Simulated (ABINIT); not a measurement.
Related calculations, starting from SiC (F-43m).

Symmetry: F-43m, No. 216, cubic system. Conventional cell: a = 4.358 Å, b = 4.358 Å, c = 4.358 Å, α = 90.00°, β = 90.00°, γ = 90.00°. Si has 4 C at 1.89 Å nearest. C has 4 Si at 1.89 Å nearest. Farther neighbours are not listed.

```xyz
2
Lattice="0.0000 2.1790 2.1790 2.1790 0.0000 2.1790 2.1790 2.1790 0.0000" Properties=species:S:1:pos:R:3 pbc="T T T"
Si    0.0000    0.0000    0.0000
C     1.0895    1.0895    1.0895
```

The cell and positions come from the Crystallography Open Database and are kept as given unless a step says otherwise.

One G0W0 run on PBE (8×8×8 mesh, 117 bands, screening to 244.9 eV, Godby-Needs plasmon pole) corrected all points of the mesh. The rows give the highest filled level at some of them and its correction, each set counted from its own valence top. Program: ABINIT 10.8.3.

```
               k point  PBE level (eV)  correction (eV)
(-0.250, 0.500, 0.250)          -4.691           -0.363
 (0.500, 0.500, 0.000)          -3.192           -0.298
 (0.375, 0.375, 0.000)          -2.862           -0.275
 (0.375, 0.250, 0.125)          -1.276           -0.136
 (0.250, 0.125, 0.000)         -0.9911           -0.105
(-0.250, 0.125, 0.000)         -0.5829           -0.071
```

Fit the values against the PBE level by a straight line and predict the withheld point, (-0.375, 0.250, 0.125) (PBE level = -2.262). How good is the prediction?

Least squares: the means are x = -2.266 and y = -0.208 eV; Σ(x − x̄)(y − ȳ) = 0.9316 and Σ(x − x̄)² = 12.53, so the slope is 0.07433.

correction: -0.040 +0.0743 x eV, with an r.m.s. residual of 0.018 eV. It predicts -0.208 eV; the run gave -0.216 eV, a miss of −0.008 eV, 3 % of the range of the series. The prediction is good.

A rigid shift has slope zero. Here the highest filled band is stretched by 7.4 %, and over these points the correction spans 0.29 eV.

Limits: not at the basis limit.

Wall times in the study that this comes from, which may hold more runs than are used here (ABINIT, PBE, SiC, 2 atoms, k-mesh 8×8×8, cutoff 37 Ha), all on 8 MPI ranks of Arm Neoverse V2, shared host:

| run | bands | screening cutoff | frequencies | wall time |
| --- | --- | --- | --- | --- |
| SCF | – | – | – | 2.5 s |
| states at fixed density | 125 | – | – | 12 s |
| screening | 117 | 9 Ha | plasmon pole | 93 s |
| G0W0 self-energy | 117 | 9 Ha | plasmon pole | 15 min |

Each time is that of one step. Some steps read the files of earlier runs, which need not all be listed here.

[Paths, hosts, dates, memory and timing lines, banners, echoed tables and standing remarks are left out of the program output.]

[Logs are printed without paths, hosts, clocks, repeated set-up lines and the standing remarks that a program may print on its own settings, such as how far it seeks lower states.]

[Runs of the session that timed out or met a known fault of the program may be left out.]

[Hosts, paths, dates, database ids (printed as entryN), source tags and the programs' standing remarks are cut or masked in the printed files.]

[G0W0 gaps are taken among the corrected bands and points alone; a level outside them can change the order at an edge.]

[Where the unnamed code stands beside ABINIT at settings called matched, ABINIT's density can come from a denser mesh and the files from another edition; pairs whose starting gaps differed by over 0.03 eV were left out, so agreement reads better than it is.]
